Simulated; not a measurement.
**CoO: parallel and opposed starts**

Aim: find out whether CoO carries moments, and which collinear order costs least.

Main program and level: unnamed code; PBEsol with U = 3.5 eV on Co d; plane-wave spin-polarised DFT, collinear, PAW, self-consistent single point; PAW set soft_1.

Report form: the programs' logs are mostly left out.

## 1. Set-up

The structure is tetragonal, space group I4/mmm (No. 139). The conventional cell has a = 3.016 Å, b = 3.016 Å, c = 4.214 Å, α = 90.00°, β = 90.00°, γ = 90.00°. Nearest to Co lie 6 O at 2.11 to 2.13 Å. Nearest to O lie 6 Co at 2.11 to 2.13 Å. Farther neighbours and most contacts between anions are not listed.

## 2. Start 1: ferro +

The first start has every moment pointing the same way.

The input, input.yaml:

```yaml
crystal:
  lattice:
    - [-1.508, 1.508, 2.1072475377]
    - [1.508, -1.508, 2.1072475377]
    - [1.508, 1.508, -2.1072475377]
  atoms:
    - { symbol: Co, position: [0.0, 0.0, 0.0], spin: 3.0 }
    - { symbol: O, position: [0.5, 0.5, 0.0] }
magnetization:
  spin_polarized: true
kpoints:
  mp_grid: { grid: [12, 12, 12] }
hamiltonian:
  xc: pbesol
  hubbard:
    sites: [{ species: Co, l: d, u_eff: 3.5 }]
    projectors: ortho-atomic
  pseudopotentials: { kind: paw, paw: { folder: soft_1 }, xc_functional: pbe }
scf:
  occupations: { method: fermi_dirac, width: 0.05 }
checkpoint:
  write: ground.run
  compress: false
  write_wavefunctions: false
  write_every: 100000
```

Run with:

```bash
$ dft run input.yaml --threads 4 --pin off --max-ram 8192MiB --backend cpu --events-out ev --progress --plain --runs-dir out
```

Elapsed: 57 s, on 4 threads of Arm Neoverse V2, shared host; peak memory 1.9 GiB.

Site moment by atom:

```csv
atom,site moment (μB)
Co1,2.58
O2,0.24
```

The run ends ferromagnetic, with moments up to 2.58 μB.

## 3. Start 2: antiferro q=(1/2,1/2,1/2) +−

Wavevectors q are in fractions of the reciprocal vectors of the first cell as typed.

Now an order with opposed moments, at the same cutoff and smearing.

The shells start from the occupation matrices of the lowest run so far, in the hope that the orders share one orbital state.

This order needs a doubled cell of 4 atoms.

The input, input.yaml:

```yaml
crystal:
  lattice:
    - [-3.016, 3.016, 4.2144950754]
    - [0.0, 0.0, 4.2144950754]
    - [0.0, 3.016, 0.0]
  atoms:
    - { symbol: Co, position: [0.0, 0.0, 0.0], spin: 3.0 }
    - { symbol: Co, position: [0.5, 0.0, 0.0], spin: -3.0 }
    - { symbol: O, position: [0.0, 0.5, 0.0] }
    - { symbol: O, position: [0.5, 0.5, 0.0] }
magnetization:
  spin_polarized: true
kpoints:
  mp_grid: { grid: [6, 12, 12] }
hamiltonian:
  xc: pbesol
  hubbard:
    occupation_matrices:
      a0_more:
        matrix:
          - [0.9963, 0.0, 0.0, 0.0, 0.0]
          - [0.0, 0.998, 0.0, 0.0, 0.0]
          - [0.0, 0.0, 0.998, 0.0, 0.0001]
          - [0.0, 0.0, 0.0, 0.998, 0.0]
          - [0.0, 0.0, 0.0001, 0.0, 0.9965]
      a0_less:
        matrix:
          - [0.1714, -0.0877, 0.0, -0.1313, 0.0]
          - [-0.0877, 0.3352, 0.0, 0.4166, 0.0]
          - [0.0, 0.0, 0.956, 0.0, -0.1588]
          - [-0.1313, 0.4166, 0.0, 0.6778, 0.0]
          - [0.0, 0.0, -0.1588, 0.0, 0.1658]
    sites:
      - { site: 0, l: d, u_eff: 3.5, starting_ns: [{ spin: up, occupation_matrix: a0_more }, { spin: down, occupation_matrix: a0_less }] }
      - { site: 1, l: d, u_eff: 3.5, starting_ns: [{ spin: up, occupation_matrix: a0_less }, { spin: down, occupation_matrix: a0_more }] }
    projectors: ortho-atomic
  pseudopotentials: { kind: paw, paw: { folder: soft_1 }, xc_functional: pbe }
scf:
  occupations: { method: fermi_dirac, width: 0.05 }
  lower_state_search: "off"
checkpoint:
  write: ground.run
  compress: false
  write_wavefunctions: false
  write_every: 100000
```

It took 13 s on 4 threads; peak memory 0.76 GiB; 50 s of CPU time.

Site moment by atom:

```csv
atom,site moment (μB)
Co1,2.57
Co2,-2.57
O3,-0.08
O4,0.08
```

The run ends antiferromagnetic, with moments up to 2.57 μB, 10.1 meV an atom above the first run in free energy.

## 4. Run 3 (antiferro q=(0,0,1/2) +−)

The density is converged from the given moments; the state reached depends on that start.

To compare like with like, the orbital state of the lowest run so far is carried over.

This order needs a doubled cell of 4 atoms.

This run holds the same structure in another cell (a 5.996 → 2.998 Å, b 4.214 → 2.998 Å, c 3.016 → 5.996 Å, α 90.0 → 119.6°, β 59.8 → 119.6°, γ 45.3 → 90.7°).

input.yaml: that of step 3 with these lines changed.

```diff
@@ -2,10 +2,10 @@
   lattice:
-    - [-3.016, 3.016, 4.2144950754]
-    - [0.0, 0.0, 4.2144950754]
-    - [0.0, 3.016, 0.0]
+    - [-1.508, 1.508, 2.1072475377]
+    - [1.508, -1.508, 2.1072475377]
+    - [3.016, 3.016, -4.2144950754]
   atoms:
     - { symbol: Co, position: [0.0, 0.0, 0.0], spin: 3.0 }
-    - { symbol: Co, position: [0.5, 0.0, 0.0], spin: -3.0 }
-    - { symbol: O, position: [0.0, 0.5, 0.0] }
+    - { symbol: Co, position: [0.0, 0.0, 0.5], spin: -3.0 }
     - { symbol: O, position: [0.5, 0.5, 0.0] }
+    - { symbol: O, position: [0.5, 0.5, 0.5] }
 magnetization:
@@ -13,3 +13,3 @@
 kpoints:
-  mp_grid: { grid: [6, 12, 12] }
+  mp_grid: { grid: [12, 12, 6] }
 hamiltonian:
```

The job ended after 18 s (4 threads; peak memory 1.1 GiB; 71 s of CPU time).

Site moment by atom:

```csv
atom,site moment (μB)
Co1,2.58
Co2,-2.58
O3,0.08
O4,-0.08
```

The run ends antiferromagnetic, with moments up to 2.58 μB, 9.82 meV an atom above the first run in free energy.

## 5. Start 4: antiferro q=(0,1/2,0) +−

A self-consistent run from these starting moments shows which magnetic state they lead to.

The shells start from the occupation matrices of the lowest run so far, in the hope that the orders share one orbital state.

This order needs a doubled cell of 4 atoms.

This run holds the same structure in another cell (b 2.998 → 5.996 Å, c 5.996 → 2.998 Å).

input.yaml: that of step 4 with these lines changed.

```diff
@@ -3,9 +3,9 @@
     - [-1.508, 1.508, 2.1072475377]
-    - [1.508, -1.508, 2.1072475377]
-    - [3.016, 3.016, -4.2144950754]
+    - [3.016, -3.016, 4.2144950754]
+    - [1.508, 1.508, -2.1072475377]
   atoms:
     - { symbol: Co, position: [0.0, 0.0, 0.0], spin: 3.0 }
-    - { symbol: Co, position: [0.0, 0.0, 0.5], spin: -3.0 }
-    - { symbol: O, position: [0.5, 0.5, 0.0] }
-    - { symbol: O, position: [0.5, 0.5, 0.5] }
+    - { symbol: Co, position: [0.0, 0.5, 0.0], spin: -3.0 }
+    - { symbol: O, position: [0.5, 0.25, 0.0] }
+    - { symbol: O, position: [0.5, 0.75, 0.0] }
 magnetization:
@@ -13,3 +13,3 @@
 kpoints:
-  mp_grid: { grid: [12, 12, 6] }
+  mp_grid: { grid: [12, 6, 12] }
 hamiltonian:
```

It took 8.4 s on 4 threads; peak memory 0.72 GiB; 33 s of CPU time.

The run ends antiferromagnetic, with moments up to 2.51 μB, 51.6 meV an atom below the first run in free energy.

## 6. Run 5 (ferro +)

An open shell under U can end in several orbital states, so this order is run again from the occupation matrices of the lowest run so far.

The input, input.yaml:

```yaml
crystal:
  lattice:
    - [-1.508, 1.508, 2.1072475377]
    - [1.508, -1.508, 2.1072475377]
    - [1.508, 1.508, -2.1072475377]
  atoms:
    - { symbol: Co, position: [0.0, 0.0, 0.0], spin: 3.0 }
    - { symbol: O, position: [0.5, 0.5, 0.0] }
magnetization:
  spin_polarized: true
kpoints:
  mp_grid: { grid: [12, 12, 12] }
hamiltonian:
  xc: pbesol
  hubbard:
    occupation_matrices:
      a0_more:
        matrix:
          - [0.9912, -0.0003, 0.0, -0.0004, 0.0]
          - [-0.0003, 0.9975, 0.0, -0.0007, 0.0]
          - [0.0, 0.0, 0.9964, 0.0, -0.0005]
          - [-0.0004, -0.0007, 0.0, 0.997, 0.0]
          - [0.0, 0.0, -0.0005, 0.0, 0.9917]
      a0_less:
        matrix:
          - [0.19, -0.0831, 0.0, -0.125, 0.0]
          - [-0.0831, 0.3352, 0.0, 0.4186, 0.0]
          - [0.0, 0.0, 0.9614, 0.0, -0.1516]
          - [-0.125, 0.4186, 0.0, 0.6828, 0.0]
          - [0.0, 0.0, -0.1516, 0.0, 0.1835]
    sites:
      - { site: 0, l: d, u_eff: 3.5, starting_ns: [{ spin: up, occupation_matrix: a0_more }, { spin: down, occupation_matrix: a0_less }] }
    projectors: ortho-atomic
  pseudopotentials: { kind: paw, paw: { folder: soft_1 }, xc_functional: pbe }
scf:
  occupations: { method: fermi_dirac, width: 0.05 }
  lower_state_search: "off"
checkpoint:
  write: ground.run
  compress: false
  write_wavefunctions: false
  write_every: 100000
```

Wall time 4.7 s (4 threads); peak memory 0.52 GiB; 17 s of CPU time.

The run ends ferromagnetic, with moments up to 2.58 μB.

It ends on the same state as the earlier run of this order.

## 7. Start 6: antiferro q=(0,0,1/2) +−

The same order again, its shells started from the orbital state of the lowest run.

input.yaml: that of step 6 with these lines changed.

```diff
@@ -4,6 +4,8 @@
     - [1.508, -1.508, 2.1072475377]
-    - [1.508, 1.508, -2.1072475377]
+    - [3.016, 3.016, -4.2144950754]
   atoms:
     - { symbol: Co, position: [0.0, 0.0, 0.0], spin: 3.0 }
+    - { symbol: Co, position: [0.0, 0.0, 0.5], spin: -3.0 }
     - { symbol: O, position: [0.5, 0.5, 0.0] }
+    - { symbol: O, position: [0.5, 0.5, 0.5] }
 magnetization:
@@ -11,3 +13,3 @@
 kpoints:
-  mp_grid: { grid: [12, 12, 12] }
+  mp_grid: { grid: [12, 12, 6] }
 hamiltonian:
@@ -32,2 +34,3 @@
       - { site: 0, l: d, u_eff: 3.5, starting_ns: [{ spin: up, occupation_matrix: a0_more }, { spin: down, occupation_matrix: a0_less }] }
+      - { site: 1, l: d, u_eff: 3.5, starting_ns: [{ spin: up, occupation_matrix: a0_less }, { spin: down, occupation_matrix: a0_more }] }
     projectors: ortho-atomic
```

Run time: 17 s. Hardware: 4 threads; peak memory 1.1 GiB.

The run ends antiferromagnetic, with moments up to 2.58 μB, 9.82 meV an atom above the first run in free energy.

It ends on the same state as the earlier run of this order.

## 8. Order 7, typed as antiferro q=(1/2,1/2,1/2) +−

An open shell under U can end in several orbital states, so this order is run again from the occupation matrices of the lowest run so far.

input.yaml: that of step 7 with these lines changed.

```diff
@@ -2,10 +2,10 @@
   lattice:
-    - [-1.508, 1.508, 2.1072475377]
-    - [1.508, -1.508, 2.1072475377]
-    - [3.016, 3.016, -4.2144950754]
+    - [-3.016, 3.016, 4.2144950754]
+    - [0.0, 0.0, 4.2144950754]
+    - [0.0, 3.016, 0.0]
   atoms:
     - { symbol: Co, position: [0.0, 0.0, 0.0], spin: 3.0 }
-    - { symbol: Co, position: [0.0, 0.0, 0.5], spin: -3.0 }
+    - { symbol: Co, position: [0.5, 0.0, 0.0], spin: -3.0 }
+    - { symbol: O, position: [0.0, 0.5, 0.0] }
     - { symbol: O, position: [0.5, 0.5, 0.0] }
-    - { symbol: O, position: [0.5, 0.5, 0.5] }
 magnetization:
@@ -13,3 +13,3 @@
 kpoints:
-  mp_grid: { grid: [12, 12, 6] }
+  mp_grid: { grid: [6, 12, 12] }
 hamiltonian:
```

The job ended after 13 s (4 threads; peak memory 0.76 GiB).

The run ends antiferromagnetic, with moments up to 2.57 μB, 10.1 meV an atom above the first run in free energy.

It ends on the same state as the earlier run of this order.

## 9. Energies of the orders

Lowest of the starts tried; no proof of the ground state. Ranking, by row:

```csv
typed order,final state,order kept,energy over the lowest (meV an atom),energy (meV a magnetic atom),largest moment (μB),net moment (μB a cell),atoms
"antiferro q=(0,1/2,0) +-",antiferromagnetic,yes,0,0,2.51,0,4
ferro +,ferromagnetic,yes,51.6,103.2,2.584,3,2
"antiferro q=(0,0,1/2) +-",antiferromagnetic,yes,61.42,122.8,2.576,0,4
"antiferro q=(1/2,1/2,1/2) +-",antiferromagnetic,yes,61.72,123.4,2.575,0,4
```

## 10. Against a Heisenberg model

Couplings from a run on the lowest state (constrained moments), the nearest shells, then any above a tenth of the largest J:

```csv
pair,distance (Å),mean J (meV),range within the shell (meV)
Co–Co,3.00,1.23,1.7
Co–Co,3.02,1.13,1.5
Co–Co,4.21,-7.71,0
Co–Co,4.27,-7.64,0
Co–Co,5.18,0.0136,0.021
Co–Co,5.21,0.0165,0.014
Co–Co,6.00,-0.116,0
Co–Co,6.03,-0.133,0
```

With E = −Σ J e·e over ordered pairs, summed pair by pair out to 9.51 Å, the orders cost (meV a magnetic atom):

```csv
typed order,self-consistent,from the couplings
"antiferro q=(0,1/2,0) +-",0.0,0.0
ferro +,103.2,87.7
"antiferro q=(0,0,1/2) +-",122.8,105.5
"antiferro q=(1/2,1/2,1/2) +-",123.4,106.3
```

## 11. Results

```yaml
lowest_state_found: antiferromagnetic (typed antiferro q=(0,1/2,0) +−)
largest_site_moment_in_that_state: 2.51 μB
net_moment_a_cell_in_that_state: 0 μB
next_state: ferromagnetic, 103 meV a magnetic atom higher
```

What this shows: Of the runs that finished, the antiferromagnetic state from the start «antiferro q=(0,1/2,0) +−» lies lowest, with moments up to 2.51 μB, 103 meV a magnetic atom below the next, a ferromagnetic state. The moments on Co change by no more than 3 % between the orders, so they keep their size. The couplings rank the orders as the self-consistent runs do; the largest miss is 17.3 meV, on an order at 123 meV.

To bear in mind: Only 4 distinct collinear end states were compared; further patterns, canted and longer-period orders are not in the ranking. The cell is a database entry; whether it is the phase that this substance takes at low temperature was not checked, so the results belong to this structure alone. The program's own search for lower states was off in the run that this rests on.

[Logs and program files are shortened in this print: banners, set-up blocks, solver, clock and traceback lines can be left out without a mark of their own.]

[Logs are printed without paths, hosts, clocks, repeated set-up lines and the standing remarks that a program may print on its own settings, such as how far it seeks lower states.]

[Hosts, paths, dates, database ids (printed as entryN), source tags and the programs' standing remarks are cut or masked in the printed files.]

[Where a cell is said to come from a database of computed structures, the database is the Materials Project.]
